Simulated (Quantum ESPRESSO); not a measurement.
# MoSe2 (P6_3/mmc): functionals and potentials for phonons, part 2 of 2

How much do the vibrations of MoSe2 (P6_3/mmc) move from one level of theory to another?

Quantum ESPRESSO 7.5; DFT LDA, scalar-relativistic, plane waves, GBRV ultrasoft pseudopotentials.

So far. Step 12 (Zone-centre response, PBE, GBRV ultrasoft): The acoustic modes at Γ come out as far as 4.7 cm⁻¹ from zero, where they should vanish, a small numerical error; the Born charges miss their sum rule by 0.059 e, too much: mesh or cutoff is short for the field response. Step 13 (Modes with the sum rule, PBE, GBRV ultrasoft): With PBE and GBRV ultrasoft the highest optical mode lies at 343 cm⁻¹, -4.1 % from the first level, in a cell 22.8 % larger.

The database entry behind the starting cell has ideal inner coordinates that were not refined, so it need not match the best structure at ambient conditions.

### Step 14. A frozen mode, PBE, GBRV ultrasoft

The atoms are moved along one mode, by 0.015 Å at most in any Cartesian component, and the restoring forces give its frequency without the response code: a check of the response kernel of this functional.

File frozen.in:

```
 &control
    calculation='scf',
    prefix='x',
    outdir='./tmp',
    pseudo_dir='./pseudo',
    tprnfor=.true.,
 /
 &system
    ibrav=0,
    nat=6,
    ntyp=2,
    ecutwfc=40.0,
    ecutrho=240.0,
    occupations='fixed',
    nbnd=28,
 /
 &electrons
    conv_thr=1.0d-11,
    mixing_beta=0.7,
    electron_maxstep=100,
 /
ATOMIC_SPECIES
 Mo     95.9500  Mo.upf
 Se     78.9710  Se.upf
CELL_PARAMETERS angstrom
     3.318461140    0.000000000    0.000000000
    -1.659230570    2.873871648    0.000000000
     0.000000000    0.000000000   14.923640291
ATOMIC_POSITIONS crystal
 Mo     0.333333333   0.666666667   0.251005117
 Mo     0.666666667   0.333333333   0.748994883
 Se     0.333333333   0.666666667   0.638766839
 Se     0.666666667   0.333333333   0.137539718
 Se     0.333333333   0.666666667   0.862460282
 Se     0.666666667   0.333333333   0.361233161
K_POINTS automatic
 6 6 2 0 0 0
```

Command:

```console
$ OMP_NUM_THREADS=1 mpirun -n 4 pw.x -nk 4 -in frozen.in > frozen.out
```

Wall time 29 s (4 MPI ranks of Arm Neoverse V1, shared host); 1.9 min of CPU time.

Read from the output:

```
gap on the k-mesh              : 1.399 eV
frequency from the forces      : 342.7 cm⁻¹
frequency from linear response : 342.5 cm⁻¹
```

The forces give 342.7 cm⁻¹ against 342.5 cm⁻¹ from linear response after the sum rule.

### Step 15. Check by a frozen phonon, PBE, GBRV ultrasoft

Edit frozen.in of step 14 so:

```diff
@@ -31,6 +31,6 @@
  Mo     0.666666667   0.333333333   0.748994883
- Se     0.333333333   0.666666667   0.638766839
- Se     0.666666667   0.333333333   0.137539718
- Se     0.333333333   0.666666667   0.862460282
- Se     0.666666667   0.333333333   0.361233161
+ Se     0.333333333   0.666666667   0.637152625
+ Se     0.666666667   0.333333333   0.139153932
+ Se     0.333333333   0.666666667   0.860846068
+ Se     0.666666667   0.333333333   0.362847375
 K_POINTS automatic
```

It took 27 s on 4 MPI ranks; 1.8 min of CPU time.

This step gave:

| Property | Result |
| --- | --- |
| gap on the k-mesh | 1.405 eV |
| frequency from the forces | -3.8 cm⁻¹ |
| frequency from linear response | -6.7 cm⁻¹ |

The forces give -3.8 cm⁻¹ against -6.7 cm⁻¹ from linear response after the sum rule.

### Step 16. The LO-TO splitting (0 0 1)

File dynmat.in:

```
 &input
    fildyn='g.dyn',
    asr='crystal',
    fileig='dynmat.eig',
    q(1)=0.0,
    q(2)=0.0,
    q(3)=1.0,
 /
```

Command:

```console
$ dynmat.x -in dynmat.in > dynmat.out
```

Wall time 0.46 s (1 thread).

Read from the output:

| Quantity | Value |
| --- | --- |
| highest mode moved by the LO-TO term | 343.2 cm⁻¹ |

Zone-centre frequencies as printed; negative means imaginary. Modes:

| mode | frequency (cm⁻¹) |
| --- | --- |
| 1 | -6.67 |
| 2 | 0 |
| 3 | 0 |
| 4 | 0 |
| 5 | 10.43 |
| 6 | 10.43 |
| 7 | 162 |
| 8 | 162 |
| 9 | 162.1 |
| 10 | 162.1 |
| 11 | 235.2 |
| 12 | 235.2 |
| 13 | 276.6 |
| 14 | 276.6 |
| 15 | 276.6 |
| 16 | 276.6 |
| 17 | 342.5 |
| 18 | 343.2 |

The field moves one mode, from 342 to 343 cm⁻¹; the others stay.

### Step 17. Relaxation, PBEsol, GBRV ultrasoft

The potential files change with the level, under the same file names as before.

This step: DFT PBEsol, scalar-relativistic, plane waves, GBRV ultrasoft pseudopotentials (Quantum ESPRESSO 7.5).

File relax.in:

```
 &control
    calculation='vc-relax',
    prefix='x',
    outdir='./tmp',
    pseudo_dir='./pseudo',
    tprnfor=.true.,
    tstress=.true.,
    forc_conv_thr=2.0d-05,
    etot_conv_thr=1.0d-07,
    nstep=40,
 /
 &system
    ibrav=0,
    nat=6,
    ntyp=2,
    ecutwfc=48,
    ecutrho=288.0,
    occupations='fixed',
    nbnd=28,
 /
 &electrons
    conv_thr=1.0d-11,
    mixing_beta=0.7,
    electron_maxstep=100,
 /
 &ions
 /
 &cell
    press_conv_thr=0.2,
 /
ATOMIC_SPECIES
 Mo     95.9500  Mo.upf
 Se     78.9710  Se.upf
CELL_PARAMETERS angstrom
     3.246692976    0.000000000    0.000000000
    -1.623346488    2.811718595    0.000000000
     0.000000000    0.000000000   12.699318726
ATOMIC_POSITIONS crystal
 Mo     0.333333333   0.666666667   0.250000000
 Mo     0.666666667   0.333333333   0.750000000
 Se     0.333333333   0.666666667   0.619388818
 Se     0.666666667   0.333333333   0.119388818
 Se     0.333333333   0.666666667   0.880611182
 Se     0.666666667   0.333333333   0.380611182
K_POINTS automatic
 6 6 2 0 0 0
```

Command:

```console
$ OMP_NUM_THREADS=1 mpirun -n 4 pw.x -nk 4 -in relax.in > relax.out
```

Run time: 4.8 min. Hardware: 4 MPI ranks.

Step by step:

| step | energy less that of the first step (eV) | largest force (eV/Å) | pressure (GPa) | volume (Å³) |
| --- | --- | --- | --- | --- |
| 1 | 0.0000 | 0.1805 | 2.53 | 115.93 |
| 2 | -0.0141 | 0.0975 | 0.35 | 117.43 |
| 3 | -0.0154 | 0.0982 | 0.17 | 117.74 |
| 4 | -0.0168 | 0.0813 | 0.06 | 118.07 |
| 5 | -0.0182 | 0.0543 | -0.03 | 118.49 |
| 6 | -0.0195 | 0.0217 | -0.09 | 119.02 |
| 7 | -0.0208 | 0.0077 | -0.13 | 119.62 |
| 8 | -0.0221 | 0.0251 | -0.12 | 120.20 |
| 9 | -0.0233 | 0.0232 | -0.06 | 120.66 |
| 10 | -0.0237 | 0.0079 | -0.02 | 120.70 |
| 11 | -0.0237 | 0.0011 | -0.01 | 120.62 |
| 12 | -0.0237 | 0.0002 | 0.00 | 120.57 |
| 13 | -0.0237 | 0.0001 | 0.00 | 120.56 |
| 14 | -0.0272 | 0.0002 | 0.01 | 120.56 |

| conventional cell, symmetrised | before | after | change |
| --- | --- | --- | --- |
| a (Å) | 3.247 | 3.267 | +0.6 % |
| b (Å) | 3.247 | 3.267 | +0.6 % |
| c (Å) | 12.699 | 13.046 | +2.7 % |
| volume (Å³/atom) | 19.32 | 20.09 | +4.0 % |

The atoms that moved most (Å, as changes of fractional coordinates times the final cell):

| atom | dx | dy | dz | length |
| --- | --- | --- | --- | --- |
| Se3 | 0.000 | 0.000 | 0.039 | 0.039 |
| Se5 | 0.000 | 0.000 | -0.039 | 0.039 |
| Se4 | 0.000 | 0.000 | 0.039 | 0.039 |
| Se6 | 0.000 | 0.000 | -0.039 | 0.039 |

Final coordinates:

```cif
data_structure
_symmetry_space_group_name_H-M 'P 1'
_symmetry_Int_Tables_number 1
_cell_length_a 3.2666
_cell_length_b 3.2666
_cell_length_c 13.0461
_cell_angle_alpha 90.000
_cell_angle_beta 90.000
_cell_angle_gamma 120.000
_cell_volume 120.56
loop_
_atom_site_label
_atom_site_type_symbol
_atom_site_fract_x
_atom_site_fract_y
_atom_site_fract_z
_atom_site_occupancy
Mo1 Mo 0.33333 0.66667 0.25000 1
Mo2 Mo 0.66667 0.33333 0.75000 1
Se3 Se 0.33333 0.66667 0.62239 1
Se4 Se 0.66667 0.33333 0.12239 1
Se5 Se 0.33333 0.66667 0.87761 1
Se6 Se 0.66667 0.33333 0.37761 1
```

Numbers from this step:

- volume per atom: 20.09 Å³
- pressure: 0.008667 GPa
- gap on the k-mesh: 0.8857 eV

The volume changes by +4.0 % from the cell with which this run began.

### Step 18. Self-consistent run for the response, PBEsol, GBRV ultrasoft

File scf.in:

```
 &control
    calculation='scf',
    prefix='x',
    outdir='./tmp',
    pseudo_dir='./pseudo',
    tprnfor=.true.,
    tstress=.true.,
 /
 &system
    ibrav=0,
    nat=6,
    ntyp=2,
    ecutwfc=40.0,
    ecutrho=240.0,
    occupations='fixed',
    nbnd=28,
 /
 &electrons
    conv_thr=1.0d-12,
    mixing_beta=0.7,
    electron_maxstep=100,
 /
ATOMIC_SPECIES
 Mo     95.9500  Mo.upf
 Se     78.9710  Se.upf
CELL_PARAMETERS angstrom
     3.266628402    0.000000000    0.000000000
    -1.633314201    2.828983180    0.000000000
     0.000000000    0.000000000   13.046073403
ATOMIC_POSITIONS crystal
 Mo     0.333333333   0.666666667   0.250000000
 Mo     0.666666667   0.333333333   0.750000000
 Se     0.333333333   0.666666667   0.622391418
 Se     0.666666667   0.333333333   0.122391418
 Se     0.333333333   0.666666667   0.877608582
 Se     0.666666667   0.333333333   0.377608582
K_POINTS automatic
 6 6 2 0 0 0
```

Command:

```console
$ OMP_NUM_THREADS=1 mpirun -n 4 pw.x -nk 4 -in scf.in > scf.out
```

It took 23 s on 4 MPI ranks; 91 s of CPU time.

Numbers from this step:

- pressure: 0.07100 GPa
- gap on the k-mesh: 0.8860 eV

### Step 19. Zone-centre response, PBEsol, GBRV ultrasoft

It starts from a fresh copy of the ground state of step 18.

File ph.in:

```
phonons
 &inputph
    prefix='x',
    outdir='./tmp',
    fildyn='g.dyn',
    tr2_ph=1.0d-18,
    epsil=.true.,
 /
0.000000000000 0.000000000000 0.000000000000
```

Command:

```console
$ OMP_NUM_THREADS=1 mpirun -n 4 ph.x -nk 4 -in ph.in > ph.out
```

Run time: 15 min. Hardware: 4 MPI ranks; 59 min of CPU time.

Numbers from this step:

```
miss of the charge sum rule                                       : 0.03124 e
largest acoustic frequency at the zone centre before the sum rule : -2.25 cm⁻¹
highest optical zone-centre mode (no LO-TO term)                  : 352.9 cm⁻¹
lowest optical zone-centre mode                                   : 23.7 cm⁻¹
mean high-frequency dielectric constant                           : 13.83
largest Born charge in size (third of the trace)                  : 1.602 e
```

Born charge (rows field, columns displacement), before the sum rule (e), principal values of the symmetric part by kind of site:

| atom | atoms with these values | low | middle | high | mean |
| --- | --- | --- | --- | --- | --- |
| Mo1 | 2 | -1.90 | -1.90 | -1.00 | -1.60 |
| Se3 | 4 | 0.49 | 0.95 | 0.95 | 0.80 |

In full for Se3:

```
0.95 0.00 0.00
0.00 0.95 0.00
0.00 0.00 0.49
```

The acoustic modes at Γ come out as far as 2.2 cm⁻¹ from zero, where they should vanish, a small numerical error; the Born charges miss their sum rule by 0.031 e, which is fair.

### Step 20. Modes with the sum rule, PBEsol, GBRV ultrasoft

File dynmat.in:

```
 &input
    fildyn='g.dyn',
    asr='crystal',
    fileig='dynmat.eig',
    lperm=.true.,
 /
```

Command:

```console
$ dynmat.x -in dynmat.in > dynmat.out
```

Wall time 0.47 s (1 thread).

This step gave:

```
mean static dielectric constant : 14.27
```

Unit eigenvectors of the mass-weighted matrix after the sum rule; no LO-TO term. Modes at Γ, with each element's share of the kinetic energy:

| mode | frequency (cm⁻¹) | Mo % | Se % |
| --- | --- | --- | --- |
| 1 | 0.0 | 38 | 62 |
| 2 | 0.0 | 38 | 62 |
| 3 | 0.0 | 38 | 62 |
| 4 | 23.7 | 38 | 62 |
| 5 | 23.7 | 38 | 62 |
| 6 | 34.0 | 38 | 62 |
| 7 | 167.2 | 0 | 100 |
| 8 | 167.2 | 0 | 100 |
| 9 | 168.4 | 0 | 100 |
| 10 | 168.4 | 0 | 100 |
| 11 | 240.9 | 0 | 100 |
| 12 | 242.6 | 0 | 100 |
| 13 | 285.5 | 62 | 38 |
| 14 | 285.5 | 62 | 38 |
| 15 | 285.5 | 62 | 38 |
| 16 | 285.5 | 62 | 38 |
| 17 | 350.2 | 62 | 38 |
| 18 | 352.9 | 62 | 38 |

With PBEsol and GBRV ultrasoft the highest optical mode lies at 353 cm⁻¹, -1.2 % from the first level, in a cell 4.0 % larger.

### Step 21. A frozen mode, PBEsol, GBRV ultrasoft

File frozen.in:

```
 &control
    calculation='scf',
    prefix='x',
    outdir='./tmp',
    pseudo_dir='./pseudo',
    tprnfor=.true.,
 /
 &system
    ibrav=0,
    nat=6,
    ntyp=2,
    ecutwfc=40.0,
    ecutrho=240.0,
    occupations='fixed',
    nbnd=28,
 /
 &electrons
    conv_thr=1.0d-11,
    mixing_beta=0.7,
    electron_maxstep=100,
 /
ATOMIC_SPECIES
 Mo     95.9500  Mo.upf
 Se     78.9710  Se.upf
CELL_PARAMETERS angstrom
     3.266628402    0.000000000    0.000000000
    -1.633314201    2.828983180    0.000000000
     0.000000000    0.000000000   13.046073403
ATOMIC_POSITIONS crystal
 Mo     0.333333333   0.666666667   0.251149771
 Mo     0.666666667   0.333333333   0.748850229
 Se     0.333333333   0.666666667   0.623089977
 Se     0.666666667   0.333333333   0.121692859
 Se     0.333333333   0.666666667   0.878307141
 Se     0.666666667   0.333333333   0.376910023
K_POINTS automatic
 6 6 2 0 0 0
```

Command:

```console
$ OMP_NUM_THREADS=1 mpirun -n 4 pw.x -nk 4 -in frozen.in > frozen.out
```

Run time: 23 s. Hardware: 4 MPI ranks; 91 s of CPU time.

This step gave:

```yaml
gap_on_the_k_mesh: 0.8643 eV
frequency_from_the_forces: 352.8 cm⁻¹
frequency_from_linear_response: 352.9 cm⁻¹
```

The forces give 352.8 cm⁻¹ against 352.9 cm⁻¹ from linear response after the sum rule.

### Step 22. Check by a frozen phonon, PBEsol, GBRV ultrasoft

Edit frozen.in of step 21 so:

```diff
@@ -29,8 +29,8 @@
 ATOMIC_POSITIONS crystal
- Mo     0.333333333   0.666666667   0.251149771
- Mo     0.666666667   0.333333333   0.748850229
- Se     0.333333333   0.666666667   0.623089977
- Se     0.666666667   0.333333333   0.121692859
- Se     0.333333333   0.666666667   0.878307141
- Se     0.666666667   0.333333333   0.376910023
+ Mo     0.337744716   0.666330922   0.250000000
+ Mo     0.662255284   0.333669078   0.750000000
+ Se     0.328909662   0.667003104   0.622391418
+ Se     0.671090338   0.332996896   0.122391418
+ Se     0.328909662   0.667003104   0.877608582
+ Se     0.671090338   0.332996896   0.377608582
 K_POINTS automatic
```

Elapsed: 36 s, on 4 MPI ranks; 2.4 min of CPU time.

This step gave:

| Quantity | Value |
| --- | --- |
| gap on the k-mesh | 0.8852 eV |
| frequency from the forces | 23.7 cm⁻¹ |
| frequency from linear response | 23.7 cm⁻¹ |

The forces give 23.7 cm⁻¹ against 23.7 cm⁻¹ from linear response after the sum rule.

### Step 23. Modes along a direction of q (0 0 1)

File dynmat.in:

```
 &input
    fildyn='g.dyn',
    asr='crystal',
    fileig='dynmat.eig',
    q(1)=0.0,
    q(2)=0.0,
    q(3)=1.0,
 /
```

Command:

```console
$ dynmat.x -in dynmat.in > dynmat.out
```

Run time: 0.45 s. Hardware: 1 thread.

Zone-centre frequencies as printed; negative means imaginary. Modes:

| mode | frequency (cm⁻¹) |
| --- | --- |
| 1 | 0 |
| 2 | 0 |
| 3 | 0 |
| 4 | 23.7 |
| 5 | 23.7 |
| 6 | 33.98 |
| 7 | 167.2 |
| 8 | 167.2 |
| 9 | 168.4 |
| 10 | 168.4 |
| 11 | 240.9 |
| 12 | 242.6 |
| 13 | 285.5 |
| 14 | 285.5 |
| 15 | 285.5 |
| 16 | 285.5 |
| 17 | 352.7 |
| 18 | 352.9 |

The field moves one mode, from 350 to 353 cm⁻¹; the others stay.

### Step 24. All levels side by side

Crystal sum rule. Levels:

| functional | potentials | ecutwfc (Ry) | k mesh | volume (Å³/atom) | pressure (GPa) | gap (eV) | optical mode 1 (cm⁻¹) | optical mode 2 (cm⁻¹) | optical mode 3 (cm⁻¹) | optical mode 4 (cm⁻¹) | optical mode 5 (cm⁻¹) | optical mode 6 (cm⁻¹) | optical mode 7 (cm⁻¹) | optical mode 8 (cm⁻¹) | optical mode 9 (cm⁻¹) | optical mode 10 (cm⁻¹) | optical mode 11 (cm⁻¹) | optical mode 12 (cm⁻¹) | mean ε∞ | CPU time (s) |
| --- | --- | --- | --- | --- | --- | --- | --- | --- | --- | --- | --- | --- | --- | --- | --- | --- | --- | --- | --- | --- |
| LDA | GBRV ultrasoft | 40 | 6x6x2 | 19.32 | 0.02 | 0.736 | 28.88 | 28.88 | 46.02 | 169.4 | 169.4 | 171.3 | 171.3 | 243.9 | 247.3 | 288.9 | 288.9 | 289.1 | 14.45 | 3480 |
| PBE | GBRV ultrasoft | 40 | 6x6x2 | 23.72 | 0.06 | 1.405 | -6.67 | 10.43 | 10.43 | 162 | 162 | 162.1 | 162.1 | 235.2 | 235.2 | 276.6 | 276.6 | 276.6 | 11.47 | 4455 |
| PBEsol | GBRV ultrasoft | 40 | 6x6x2 | 20.09 | 0.07 | 0.886 | 23.7 | 23.7 | 33.98 | 167.2 | 167.2 | 168.4 | 168.4 | 240.9 | 242.6 | 285.5 | 285.5 | 285.5 | 13.83 | 3660 |

### Step 25. Outcome

| Quantity | Value |
| --- | --- |
| space group after relaxation | P6_3/mmc |
| volume per atom | 19.3 Å³ |
| gap on the k-mesh | 0.736 eV |
| highest optical zone-centre mode (no LO-TO term) | 357.1 cm⁻¹ |
| lowest optical zone-centre mode | 28.9 cm⁻¹ |
| highest mode moved by the LO-TO term (probably not converged in the k mesh) | 356.3 cm⁻¹ |
| mean high-frequency dielectric constant (probably not converged in the k mesh) | 14.5 |
| largest Born charge in size (third of the trace) (probably not converged in the k mesh) | 1.66 e |
| mean static dielectric constant (probably not converged in the k mesh) | 14.9 |
| imaginary optical modes at the zone centre, first level (no q mesh in this session) | none |
| highest listed optical mode, LDA with GBRV ultrasoft | 289.1 cm⁻¹ |
| highest listed optical mode, PBE with GBRV ultrasoft | 276.6 cm⁻¹ |
| highest listed optical mode, PBEsol with GBRV ultrasoft | 285.5 cm⁻¹ |

**Reading.** Counted from their means, the levels span 20.9 % in volume and 4.4 % in the highest listed mode. Levels with a larger cell give a softer mode. ε∞ runs from 11.47 to 14.45 over the levels. At the LDA level the optical modes of MoSe2 (P6_3/mmc) at the zone centre (no LO-TO term) run from 29 to 357 cm⁻¹. Along the directions run, the highest mode that the macroscopic field moves lies at 356 cm⁻¹. Lattice motion raises the mean dielectric constant from 14.45 to 14.92. ε∞, the Born charges and what follows from them are probably not converged in the k mesh. Of the 15 optical modes, 7 are Raman active alone, 5 are silent and 3 are infrared active alone; inversion symmetry keeps the two sets apart. These are harmonic frequencies at zero temperature: anharmonic shifts and linewidths and thermal expansion are left out.

Comparison with the measured values:

| quantity | measured | LDA GBRV ultrasoft, Quantum ESPRESSO | PBE GBRV ultrasoft, Quantum ESPRESSO | PBEsol GBRV ultrasoft, Quantum ESPRESSO |
| --- | --- | --- | --- | --- |
| lattice constant a (Å) | 3.289 | 3.247 (-1.3 %) | 3.318 (+0.9 %) | 3.267 (-0.7 %) |
| lattice constant c (Å) | 12.96 | 12.699 (-2.0 %) | 14.924 (+15.2 %) | 13.046 (+0.7 %) |
| band gap (gap on the k-mesh) (eV) | 1.16 | 0.74 (-0.42 eV) | 1.40 (+0.24 eV) | 0.89 (-0.27 eV) |

Measured values from pmc:4941414 (2016) and arxiv:2208.02505 (2022).

Verdict: The lattice constant a is off by -1.3 % at LDA GBRV ultrasoft, Quantum ESPRESSO: fair agreement. Of the levels listed, nearest comes PBEsol GBRV ultrasoft, Quantum ESPRESSO (-0.7 %). The lattice constant c is off by -2.0 % at LDA GBRV ultrasoft, Quantum ESPRESSO: a clear miss. Of the levels listed, nearest comes PBEsol GBRV ultrasoft, Quantum ESPRESSO (+0.7 %). The band gap is off by -0.42 eV at LDA GBRV ultrasoft, Quantum ESPRESSO. Of the levels listed, nearest comes PBE GBRV ultrasoft, Quantum ESPRESSO (+0.24 eV). Local and semilocal functionals usually give gaps below the measured ones. The computed gap is read on a k-mesh, which can miss the band edges. An optical gap can lie under the band gap by the exciton's binding. Zero-point and thermal motion shift the measured gap. The grades are ours: good and fair within 0.7 and 1.5 % for the lattice constant a and 0.8 and 2 % for the lattice constant c. For lattice constants the calculation has a static lattice, without zero-point motion or thermal expansion. Limits of convergence are named above.

[Host names and launcher messages were left out of these logs when they were recorded.]

[Logs are printed without paths, hosts, clocks, repeated set-up lines and the standing remarks that a program may print on its own settings, such as how far it seeks lower states.]

[Hosts, paths, dates, database ids (printed as entryN), source tags and the programs' standing remarks are cut or masked in the printed files.]
